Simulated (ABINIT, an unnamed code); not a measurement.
## A GW chain in ABINIT: CuI (Marshite)

How does a plane-wave GW calculation on CuI (Marshite) run from the first input to the gap?

Calculated with ABINIT 10.8.3; PBE and many-body steps on it, plane waves.

Report form: the programs' logs are mostly left out.

The database entry behind the starting cell differs from later determinations by our own check (about 0.15 % long (mineral sample)), so it need not match the best structure at ambient conditions.

In doubt: a PseudoDojo file used here is known to give poor structures and forces, which bears on pressures, cells, forces and phonons.

**1. The starting structure**

The structure is cubic, space group F-43m (No. 216). The conventional cell has a = 6.063 Å, b = 6.063 Å, c = 6.063 Å, α = 90.00°, β = 90.00°, γ = 90.00°. Nearest to Cu lie 4 I at 2.63 Å. Nearest to I lie 4 Cu at 2.63 Å. Farther neighbours and most contacts between anions are not listed.

The cell and positions come from the Crystallography Open Database and are kept as given unless a step says otherwise. Spin-orbit coupling is left out unless a step names it.

**2. Ground state**

This step: ABINIT 10.8.3; DFT, PBE, plane waves, norm-conserving pseudopotentials.

The ground-state density comes first.

run.abi

```
acell 3*1.0 Angstrom
rprim 
  0.000000000000 3.031500000000 3.031500000000
  3.031500000000 -0.000000000000 3.031500000000
  3.031500000000 3.031500000000 0.000000000000
ntypat 2
znucl 29 53
natom 2
typat 1 2
xred 
  0.250000000000 0.250000000000 0.250000000000
  0.000000000000 0.000000000000 0.000000000000
pp_dirpath "pseudos"
pseudos "Cu.upf, I.upf"
ecut 42
ngkpt 6 6 6
nshiftk 1
shiftk 0 0 0
kptopt 1
chksymbreak 0
nband 18
occopt 1
tolvrs 1e-10
nstep 60
prtwf 0
optforces 0
optstress 0
indata_prefix "in"
outdata_prefix "out"
tmpdata_prefix "tmp"
```

Run with:

```
> OMP_NUM_THREADS=1 mpirun -n 8 abinit run.abi > log
```

Wall time 23 s (8 MPI ranks of Arm Neoverse V1, shared host); peak memory 0.65 GiB.

This step gave:

```
total energy               : -5511.8747 eV
gap                        : 1.093 eV
k of the valence top       : 0, 0, 0
k of the conduction bottom : 0, 0, 0
least direct gap           : 1.093 eV
```

The gap is direct, at Γ.

**3. Bands along the symmetry lines**

The cheap functional maps the bands first; the places of the edges decide which points the dearer methods must see.

run.abi

```
acell 3*1.0 Angstrom
rprim 
  0.000000000000 3.031500000000 3.031500000000
  3.031500000000 -0.000000000000 3.031500000000
  3.031500000000 3.031500000000 0.000000000000
ntypat 2
znucl 29 53
natom 2
typat 1 2
xred 
  0.250000000000 0.250000000000 0.250000000000
  0.000000000000 0.000000000000 0.000000000000
pp_dirpath "pseudos"
pseudos "Cu.upf, I.upf"
ecut 42
iscf -2
irdden 1
kptopt 0
nkpt 50
kpt 
  0.00000000 0.00000000 0.00000000
  -0.06250000 -0.06250000 0.00000000
  -0.12500000 -0.12500000 0.00000000
  -0.18750000 -0.18750000 0.00000000
  -0.25000000 -0.25000000 0.00000000
  -0.31250000 -0.31250000 0.00000000
  -0.37500000 -0.37500000 0.00000000
  -0.43750000 -0.43750000 0.00000000
  -0.50000000 -0.50000000 0.00000000
  -0.48437500 -0.48437500 0.03125000
  -0.46875000 -0.46875000 0.06250000
  -0.45312500 -0.45312500 0.09375000
  -0.43750000 -0.43750000 0.12500000
  -0.42187500 -0.42187500 0.15625000
  -0.40625000 -0.40625000 0.18750000
  -0.39062500 -0.39062500 0.21875000
  -0.37500000 -0.37500000 0.25000000
  -0.37500000 0.00000000 0.37500000
  -0.32812500 0.00000000 0.32812500
  -0.28125000 0.00000000 0.28125000
  -0.23437500 0.00000000 0.23437500
  -0.18750000 0.00000000 0.18750000
  -0.14062500 0.00000000 0.14062500
  -0.09375000 0.00000000 0.09375000
  -0.04687500 0.00000000 0.04687500
  0.00000000 0.00000000 0.00000000
  0.00000000 0.00000000 0.06250000
  0.00000000 0.00000000 0.12500000
  0.00000000 0.00000000 0.18750000
  0.00000000 0.00000000 0.25000000
  0.00000000 0.00000000 0.31250000
  0.00000000 0.00000000 0.37500000
  0.00000000 0.00000000 0.43750000
  -0.00000000 0.00000000 0.50000000
  -0.06250000 -0.03125000 0.46875000
  -0.12500000 -0.06250000 0.43750000
  -0.18750000 -0.09375000 0.40625000
  -0.25000000 -0.12500000 0.37500000
  -0.31250000 -0.15625000 0.34375000
  -0.37500000 -0.18750000 0.31250000
  -0.43750000 -0.21875000 0.28125000
  -0.50000000 -0.25000000 0.25000000
  -0.50000000 -0.28125000 0.21875000
  -0.50000000 -0.31250000 0.18750000
  -0.50000000 -0.34375000 0.15625000
  -0.50000000 -0.37500000 0.12500000
  -0.50000000 -0.40625000 0.09375000
  -0.50000000 -0.43750000 0.06250000
  -0.50000000 -0.46875000 0.03125000
  -0.50000000 -0.50000000 0.00000000
istwfk *1
nband 20
nbdbuf 2
tolwfr 1e-08
nstep 40
prtwf 0
prtvol 0
indata_prefix "in"
outdata_prefix "out"
tmpdata_prefix "tmp"
```

Run time: 50 s. Hardware: 8 MPI ranks; peak memory 0.58 GiB; 4.3 min of CPU time.

Numbers from this step:

| Quantity | Value |
| --- | --- |
| gap | 1.093 eV |
| k of the valence top | 0, 0, 0 |
| k of the conduction bottom | 0, 0, 0 |
| least direct gap | 1.093 eV |

The gap is 1.093 eV, as in the run before at this level.

The electronic bands at the labelled points (eV, zero at the top of the highest filled band):

```
    point  band 10  band 11  band 12  band 13  band 14  band 15  band 16  band 17
        Γ    -1.84     0.00     0.00     0.00     1.09     4.86     4.86     4.86
  halfway    -1.79    -1.08    -0.87    -0.87     3.18     3.37     6.79     6.79
        X    -1.78    -1.74    -1.48    -1.48     2.69     2.87     9.17     9.81
  halfway    -1.79    -1.76    -1.47    -1.41     2.85     3.36     8.41     9.02
        U    -1.81    -1.69    -1.49    -1.23     3.07     4.59     7.54     7.87
jump to K    -1.81    -1.69    -1.49    -1.23     3.07     4.59     7.54     7.87
  halfway    -1.81    -1.32    -1.06    -0.39     3.07     4.97     5.56     5.64
        Γ    -1.84     0.00     0.00     0.00     1.09     4.86     4.86     4.86
  halfway    -1.84    -1.26    -0.37    -0.37     2.23     5.42     5.42     5.45
        L    -1.80    -1.76    -0.71    -0.71     2.12     5.40     5.40     7.41
  halfway    -1.82    -1.70    -1.29    -0.99     3.46     4.66     6.20     7.41
        W    -1.89    -1.75    -1.58    -1.24     4.46     4.63     6.03     6.38
  halfway    -1.86    -1.75    -1.53    -1.33     3.37     3.48     7.79     7.93
        X    -1.78    -1.74    -1.48    -1.48     2.69     2.87     9.17     9.81
```

**4. Empty states on the mesh, 4×4×4 mesh, 239 bands**

The sums over transitions need many empty states on a uniform mesh; this step solves for them.

run.abi

```
acell 3*1.0 Angstrom
rprim 
  0.000000000000 3.031500000000 3.031500000000
  3.031500000000 -0.000000000000 3.031500000000
  3.031500000000 3.031500000000 0.000000000000
ntypat 2
znucl 29 53
natom 2
typat 1 2
xred 
  0.250000000000 0.250000000000 0.250000000000
  0.000000000000 0.000000000000 0.000000000000
pp_dirpath "pseudos"
pseudos "Cu.upf, I.upf"
ecut 42
ngkpt 4 4 4
nshiftk 1
shiftk 0 0 0
kptopt 1
chksymbreak 0
irdden 1
istwfk *1
nband 239
prtvol 0
optdriver 6
gwr_task "HDIAGO"
paral_kgb 0
occopt 1
indata_prefix "in"
outdata_prefix "out"
tmpdata_prefix "tmp"
```

It took 3.5 min on 8 MPI ranks; peak memory 11 GiB.

This step gave:

```yaml
gap: 1.093 eV
k_of_the_valence_top: 0, 0, 0
k_of_the_conduction_bottom: 0, 0, 0
least_direct_gap: 1.093 eV
k_points_computed: 8
lowest_point_of_the_top_converged_band_above_the_valence_top: 133.6907 eV
```

On this mesh the gap is 1.093 eV.

**5. Screening, 4×4×4 mesh, 231 bands, screening to 209.5 eV**

The RPA dielectric matrix is built and inverted for each q.

This step: RPA screening on PBE, plane waves, norm-conserving pseudopotentials.

run.abi: that of step 4 with these lines changed.

```diff
@@ -20,10 +20,11 @@
 chksymbreak 0
-irdden 1
 istwfk *1
-nband 239
-prtvol 0
-optdriver 6
-gwr_task "HDIAGO"
-paral_kgb 0
 occopt 1
+irdwfk 1
+optdriver 3
+nband 231
+ecuteps 7.7
+inclvkb 2
+awtr 1
+symchi 1
 indata_prefix "in"
```

It took 3.7 min on 8 MPI ranks; peak memory 2.9 GiB; 27 min of CPU time.

This step gave:

```
ε∞ with local fields, on this mesh, along the program's q direction : 10.22
the same without local fields                                       : 10.90
plasma frequency                                                    : 25.37 eV
plane waves in the screening matrix                                 : 387
```

Local fields lower ε∞ by 6 %.

**6. Self-energy, 4×4×4 mesh, 231 bands, screening to 209.5 eV**

The self-energy is evaluated for the states that the input lists, and the levels follow from it, in one-shot runs by the linearised quasiparticle equation.

This step: G0W0 on PBE, plane waves, norm-conserving pseudopotentials.

run.abi: that of step 5 with these lines changed.

```diff
@@ -23,8 +23,15 @@
 irdwfk 1
-optdriver 3
+optdriver 4
 nband 231
+gwcalctyp 0
+ecutsigx 42
+symsigma 1
+nkptgw 1
+kptgw 
+  0.0000000000 0.0000000000 0.0000000000
+bdgw 
+  11 17
 ecuteps 7.7
-inclvkb 2
-awtr 1
-symchi 1
+irdscr 1
+ppmodel 1
 indata_prefix "in"
```

Run time: 25 s. Hardware: 8 MPI ranks; peak memory 2.8 GiB; 2.8 min of CPU time.

Numbers from this step:

| Item | Value |
| --- | --- |
| G0W0 gap on the points computed | 1.573 eV |
| starting gap on the mesh | 1.093 eV |
| k of the valence top | 0, 0, 0 |
| k of the conduction bottom | 0, 0, 0 |
| Z at the valence top | 0.745 |
| Z at the conduction bottom | 0.81 |
| least direct G0W0 gap on the computed points | 1.573 eV |

The gap on the mesh goes from 1.09 eV to 1.57 eV, a correction of +0.48 eV.

Limits: finite bands, cutoff and mesh; d shell near the gap, gap tends to lie low; no spin-orbit coupling. v1 is the top filled band, c1 the lowest empty one. Levels before and after the correction, in eV, zero at the valence-band top of each column:

```csv
,conduction bottom,valence top
Kohn-Sham,1.09,0.00
G0W0,1.57,0.00
```

|  | level | energy (eV) |
| --- | --- | --- |
| Kohn-Sham | Γ v3-v1 | 0.000 |
| Kohn-Sham | Γ c1 | 1.093 |
| Kohn-Sham | Γ c2-c4 | 4.859 |
| G0W0 | Γ v3-v1 | 0.000 |
| G0W0 | Γ c1 | 1.573 |
| G0W0 | Γ c2-c4 | 5.351 |

**7. Where the time went**

Times are wall times on 8 MPI ranks of Arm Neoverse V1, shared host, good to a factor of about two.

```
                          step     time  share  memory (GiB)
                  ground state     23 s    4 %          0.65
bands along the symmetry lines     50 s    9 %          0.58
      empty states on the mesh  3.5 min   40 %            11
                     screening  3.7 min   42 %           2.9
                   self-energy     25 s    5 %           2.8
```

**8. Outcome**

```yaml
pbe_gap: 1.09 eV, direct
g0w0_gap_on_the_mesh: 1.57 eV
gw_settings: 4×4×4 mesh, 231 bands, screening to 209.5 eV, Godby-Needs plasmon pole
known_limits: not at the basis limit; d shell near the gap, gap tends to lie low; no spin-orbit coupling
```

In words: G0W0 moves the gap on the mesh from 1.09 eV to 1.57 eV (+0.48 eV), with Z of 0.74 and 0.81 at the edges. Local fields lower the RPA ε∞ on this mesh from 10.90 to 10.22. Only 1 of the mesh's irreducible points was corrected, so a valley elsewhere could overtake. Bands and cutoff are finite, so the gap is not at the basis limit. The miss can reach some tenths of an eV and take either sign; the mesh is an error of its own. In the G0W0 run levels were corrected at 1 k point alone, so a gap called «on the mesh» is the least over those, and an edge elsewhere would be missed. A d shell, filled or nearly so, lies near the gap. One-shot GW converges very slowly in bands there, not always from below, and on a semilocal start the gap tends to come out low; starts rich in exact exchange can overshoot instead. The many-body steps are scalar-relativistic: spin-orbit coupling is not in them.

[Paths, hosts, dates, memory and timing lines, banners, echoed tables and standing remarks are left out of the program output.]

[Logs are printed without paths, hosts, clocks, repeated set-up lines and the standing remarks that a program may print on its own settings, such as how far it seeks lower states.]

[Runs of the session that timed out or met a known fault of the program may be left out.]

[Hosts, paths, dates, database ids (printed as entryN), source tags and the programs' standing remarks are cut or masked in the printed files.]

[G0W0 gaps are taken among the corrected bands and points alone; a level outside them can change the order at an edge.]

[Where the unnamed code stands beside ABINIT at settings called matched, ABINIT's density can come from a denser mesh and the files from another edition; pairs whose starting gaps differed by over 0.03 eV were left out, so agreement reads better than it is.]
